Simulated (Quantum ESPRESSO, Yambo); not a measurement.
Two runs on SrTiO3 (Tausonite).

```xyz
5
Lattice="3.9053 0.0000 0.0000 0.0000 3.9053 0.0000 0.0000 0.0000 3.9053" Properties=species:S:1:pos:R:3 pbc="T T T"
Sr    1.9526    1.9526    1.9526
Ti    0.0000    0.0000    0.0000
O     1.9526    0.0000    0.0000
O     0.0000    1.9526    0.0000
O     0.0000    0.0000    1.9526
```

The cell and positions come from the Crystallography Open Database and are kept as given unless a step says otherwise.

The first (Yambo, G0W0 on PBE, norm-conserving files, 4×4×4 mesh, 176 bands, screening to 176.9 eV, Godby-Needs plasmon pole) moved the gap on the mesh from 1.91 eV to 3.47 eV.

**Question.** What gap does the second give (Yambo, G0W0 on PBE, norm-conserving files, 4×4×4 mesh, 402 bands, screening to 272.1 eV, Godby-Needs plasmon pole)?

3.44 eV, that is −0.03 eV from the first. More bands and a higher cutoff deepen the correlation part, unequally for the two edges.

In the G0W0 run levels were corrected at 2 k points alone, so a gap called «on the mesh» is the least over those, and an edge elsewhere would be missed.

The 4×4×4 mesh is coarse for this cell, which bears on the long-range parts of exchange and screening.

Wall times in the study that this comes from, which may hold more runs than are used here (PBE, SrTiO3, 5 atoms, cutoff 76 Ry), all on 4 MPI ranks of Intel Xeon 6975P-C (Granite Rapids), shared host:

| program | run | k-mesh | bands | wall time |
| --- | --- | --- | --- | --- |
| Quantum ESPRESSO's pw.x | SCF | 6×6×6 | – | 15 s |
| Quantum ESPRESSO's pw.x | states at fixed density | 4×4×4 | 402 | 71 s |

Each time is that of one step. Some steps read the files of earlier runs, which need not all be listed here.

[Paths, hosts, dates, memory and timing lines, banners, echoed tables and standing remarks are left out of the program output.]

[Logs are printed without paths, hosts, clocks, repeated set-up lines and the standing remarks that a program may print on its own settings, such as how far it seeks lower states.]

[Runs of the session that timed out or met a known fault of the program may be left out.]

[Hosts, paths, dates, database ids (printed as entryN), source tags and the programs' standing remarks are cut or masked in the printed files.]

[This study's Quantum ESPRESSO runs used version 7.5.]
